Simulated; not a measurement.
# Phonons of TiRh (Pm-3m) against volume, part 2 of 2

Does TiRh (Pm-3m) expand much on heating, by its phonons?

DFT PBEsol, scalar-relativistic, plane waves, PAW; PAW set soft_1.

So far, highest frequency on the path or at a solved wavevector (cm⁻¹): step 2 (the dispersion) 267; step 4 (phonons at the other volume, volume ratio 0.97) 282.

## 5. Relaxing at another volume, volume ratio 1.03

The volume is scaled by 1.03 and held; symmetry leaves nothing to relax, so this is a single point. The modes can then be followed against volume.

File input.yaml:

```yaml
crystal:
  lattice:
    - [3.1010794537, 0.0, 0.0]
    - [0.0, 3.1010794537, 0.0]
    - [0.0, 0.0, 3.1010794537]
  atoms:
    - { symbol: Ti, position: [0.5, 0.5, 0.5] }
    - { symbol: Rh, position: [0.0, 0.0, 0.0] }
kpoints:
  mp_grid: { grid: [16, 16, 16] }
hamiltonian:
  xc: pbesol
  pseudopotentials: { kind: paw, paw: { folder: soft_1 }, xc_functional: pbe }
scf:
  occupations: { method: methfessel_paxton, width: 0.2 }
output:
  forces: true
  stress: true
  eigenvalues: true
```

On the command line:

```console
> dft run input.yaml --threads 4 --pin off --max-ram 10240MiB --backend cpu --events-out ev --progress --plain --runs-dir out
```

Numbers of over 12 decimals in the logs are rounded to 6 here.

Output:

```text
[...]
Crystal: 2 atoms, lattice volume = 29.822 Å³
Basis set: ecut = 420 eV, 587 PW (Γ), exchange–correlation on 48×48×48 points (8 copies of the dense FFT grid, shifted against one another)
Bands: 19, of which v1, the nominal top of the filled ones, is band 15 counted from 1 (14 counted from 0)
Symmetry: 48 space group operations
[...]
k-points: 165 of 4096
[...]
--- Band table (eV; the first three rows and the last of 165) ---
  k-point 0: bands = [... 11 lower, 16.0834, 16.0834, 16.0834, 19.2337, 19.2337, 20.9316, 20.9316, 20.9316]
  k-point 1: bands = [... 11 lower, 16.0704, 16.0704, 16.1041, 19.1736, 19.2557, 20.8073, 20.8073, 20.8990]
  k-point 2: bands = [... 11 lower, 16.0342, 16.0342, 16.1642, 18.9992, 19.3166, 20.4858, 20.4858, 20.8049]
  k-point 164: bands = [... 11 lower, 16.6057, 16.6057, 16.6057, 17.6750, 17.6750, 20.8828, 20.8828, 26.5892]
[key lines of the parts left out:]
SCF converged after 9 iterations
Free energy (F): -8814.125675 eV
Fermi energy:    18.473744 eV
P = ⅓ Tr σ = -5.7457 GPa (-57.457 kbar)
```

It took 1.1 s on 4 threads of Intel Xeon 6975P-C (Granite Rapids), shared host; peak memory 0.45 GiB.

Numbers from this step:

```yaml
pressure: -5.746 GPa
volume_per_atom: 14.91 Å³
```

The run ends at a pressure of -5.75 GPa.

## 6. Phonons at the other volume, volume ratio 1.03

The phonons are repeated at this volume on the same k and q meshes.

input.yaml, as its differences from that of step 5:

```diff
@@ -16,4 +16,11 @@
 output:
-  forces: true
-  stress: true
   eigenvalues: true
+phonons:
+  method: dfpt
+  qmesh: [4, 4, 4]
+  temperatures: { t_max: 1000, t_step: 50 }
+  qpath:
+    path:
+      - [[0.0, 0.0, 0.0], [0.0, 0.5, 0.0], [0.5, 0.5, 0.0], [0.0, 0.0, 0.0], [0.5, 0.5, 0.5], [0.0, 0.5, 0.0]]
+      - [[0.5, 0.5, 0.5], [0.5, 0.5, 0.0]]
+    npoints: 10
```

Output:

```text
[...]
Crystal: 2 atoms, lattice volume = 29.822 Å³
Basis set: ecut = 420 eV, 587 PW (Γ), exchange–correlation on 48×48×48 points (8 copies of the dense FFT grid, shifted against one another)
Bands: 19, of which v1, the nominal top of the filled ones, is band 15 counted from 1 (14 counted from 0)
Symmetry: 48 space group operations
k-points: 165 of 4096
[...]
k-point 164: bands = [... 11 lower, 16.6057, 16.6057, 16.6057, 17.6750, 17.6750, 20.8828, 20.8828, 26.5892]
[...]
ASR residual: 5.144e-5 → 0.000e0 eV/Å²; symmetrization residual: 3.503e-6 eV/Å²
  ASR residual per site (eV/Å²): 2.23e-5 5.14e-5
  Γ frequencies (cm⁻¹): 0.00 0.00 0.00 177.64 177.64 177.64
--- Phonons (arbitrary-q DFPT): 10 irreducible q on the 4×4×4 mesh ---
[...]
interpolated dispersion: 62 rows × 6 modes
[...]
[key lines of the parts left out:]
SCF converged after 10 iterations
Free energy (F): -8814.125675 eV
Fermi energy:    18.473762 eV
```

Elapsed: 5.3 min, on 4 threads; peak memory 3.4 GiB; 20 min of CPU time.

This step gave:

* sum-rule residual before enforcement: 5.14e-5 eV/Å²
* lowest frequency on the path: -95.33 cm⁻¹
* highest frequency on the path or at a solved wavevector: 252.9 cm⁻¹
* highest optical mode at the zone centre (no LO-TO term): 177.6 cm⁻¹
* lowest optical zone-centre mode: 177.6 cm⁻¹
* lowest mode on the q mesh (acoustic modes at Γ apart): -95.33 cm⁻¹

Frequencies (cm⁻¹) solved at each irreducible wavevector; negative means imaginary. Frequencies by wavevector, by row:

| q in reciprocal lattice units | star | mode 1 | mode 2 | mode 3 | mode 4 | mode 5 | mode 6 |
| --- | --- | --- | --- | --- | --- | --- | --- |
| 0 0 0 | 1 | 0 | 0 | 0 | 177.6 | 177.6 | 177.6 |
| 0 0 0.25 | 6 | 60 | 60 | 88.9 | 169.9 | 169.9 | 186.1 |
| 0 0 -0.5 | 3 | 51.9 | 51.9 | 119 | 160.6 | 160.6 | 248.5 |
| 0 0.25 0.25 | 12 | -11.8 | 60.6 | 71.4 | 162.7 | 194.9 | 201.5 |
| 0 0.25 -0.5 | 12 | -49.8 | 55 | 66 | 161.8 | 203.2 | 251.3 |
| 0 -0.5 -0.5 | 3 | 31.7 | 31.7 | 46.8 | 160.8 | 233.2 | 233.2 |
| 0.25 0.25 0.25 | 8 | -95.3 | -15.4 | -15.4 | 192 | 192 | 192 |
| 0.25 0.25 -0.5 | 12 | -53.5 | 64.6 | 72.1 | 187.7 | 189.5 | 241.8 |
| 0.25 -0.5 -0.5 | 6 | 23.4 | 72.3 | 72.3 | 185.7 | 229.3 | 229.3 |
| -0.5 -0.5 -0.5 | 1 | 70.8 | 70.8 | 70.8 | 220.5 | 220.5 | 220.5 |

The highest optical mode at the zone centre (no LO-TO term) is 177.6 cm⁻¹, -15.7 cm⁻¹ against the base run.

## 7. Grüneisen parameters

The Grüneisen parameter of a mode is minus the logarithmic change of its frequency with volume, −d ln ω / d ln V; weighted by heat capacity it gives the expansion.

Numbers from this step:

```yaml
bulk_modulus: 208.2 GPa
```

Phonon branches along the path, in cm⁻¹:

| point | branch 1 | branch 2 | branch 3 | branch 4 | branch 5 | branch 6 |
| --- | --- | --- | --- | --- | --- | --- |
| Γ | 0 | 0 | 0 | 193 | 193 | 193 |
| halfway | 64 | 64 | 98 | 184 | 184 | 198 |
| X | 63 | 63 | 129 | 171 | 171 | 259 |
| halfway | -44 | 67 | 69 | 173 | 220 | 266 |
| M | 36 | 36 | 63 | 173 | 252 | 252 |
| halfway | -6 | 72 | 79 | 176 | 207 | 220 |
| Γ | 0 | 0 | 0 | 193 | 193 | 193 |
| halfway | -98 | 19 | 19 | 206 | 207 | 207 |
| R | 87 | 87 | 87 | 233 | 233 | 233 |
| halfway | -48 | 78 | 80 | 200 | 207 | 257 |
| X | 63 | 63 | 129 | 171 | 171 | 259 |
| jump to R | 87 | 87 | 87 | 233 | 233 | 233 |
| halfway | 52 | 81 | 81 | 198 | 245 | 245 |
| M | 36 | 36 | 63 | 173 | 252 | 252 |

The same for volume x 0.97:

| point | branch 1 | branch 2 | branch 3 | branch 4 | branch 5 | branch 6 |
| --- | --- | --- | --- | --- | --- | --- |
| Γ | 0 | 0 | 0 | 209 | 209 | 209 |
| X | 73 | 73 | 140 | 181 | 181 | 269 |
| M | 38 | 38 | 78 | 185 | 271 | 271 |
| Γ | 0 | 0 | 0 | 209 | 209 | 209 |
| R | 102 | 102 | 102 | 245 | 245 | 245 |
| X | 73 | 73 | 140 | 181 | 181 | 269 |
| R | 102 | 102 | 102 | 245 | 245 | 245 |
| M | 38 | 38 | 78 | 185 | 271 | 271 |

The same for volume x 1.03:

| point | branch 1 | branch 2 | branch 3 | branch 4 | branch 5 | branch 6 |
| --- | --- | --- | --- | --- | --- | --- |
| Γ | 0 | 0 | 0 | 178 | 178 | 178 |
| X | 52 | 52 | 119 | 161 | 161 | 248 |
| M | 32 | 32 | 47 | 161 | 233 | 233 |
| Γ | 0 | 0 | 0 | 178 | 178 | 178 |
| R | 71 | 71 | 71 | 220 | 220 | 220 |
| X | 52 | 52 | 119 | 161 | 161 | 248 |
| R | 71 | 71 | 71 | 220 | 220 | 220 |
| M | 32 | 32 | 47 | 161 | 233 | 233 |

The first set of phonon branches as a text plot (rows in cm⁻¹):

```
    274 |          *
    258 |      **** *****                          *******     **
    242 |            **  **                     ***        ****
    226 |     *     *      ***             ********       *
    210 |    *     *         **         ***        ***     **
    194 |****     *            *********            ****     *
    178 |  **********************    **               ****    ***
    162 |                           *
    146 |
    130 |      ***                                       *
    114 |    **                                         *
     98 |   *     *           **    *                  *
     82 |          *       ***  *    **    ********** *   ****
     66 |  ****************  ***         **      *   ***** ** * *
     50 | **     *   **    **   *  *        *     *     *    ***
     34 | *            ****      *                              *
     18 |*        *   *   *      * **** *              *
      2 |                  **    **
    -14 |                    ****                  *
    -30 |          * *                 *
    -46 |           *                      *        ***
    -62 |                              *
    -78 |
    -94 |                               ***
         Γ      X      M          Γ            R        X|R     M
```

## 8. Outcome

* bulk modulus: 208 GPa

In words: No expansion is given, because modes are imaginary at one volume or more. The highest optical mode at Γ goes from 209 to 178 cm⁻¹ as the cell grows, a Grüneisen parameter of 2.72. Branches are matched by rank, so values near crossings are rough. With no gap, or one that is small against the smearing, the frequencies hang on the k mesh and the smearing, most of all near Kohn anomalies. The phonon runs are without spin polarisation, although the cell has an odd electron count. The PAW files were made for PBE and serve the other functionals too.

[Logs are printed without paths, hosts, clocks, repeated set-up lines and the standing remarks that a program may print on its own settings, such as how far it seeks lower states.]

[Hosts, paths, dates, database ids (printed as entryN), source tags and the programs' standing remarks are cut or masked in the printed files.]
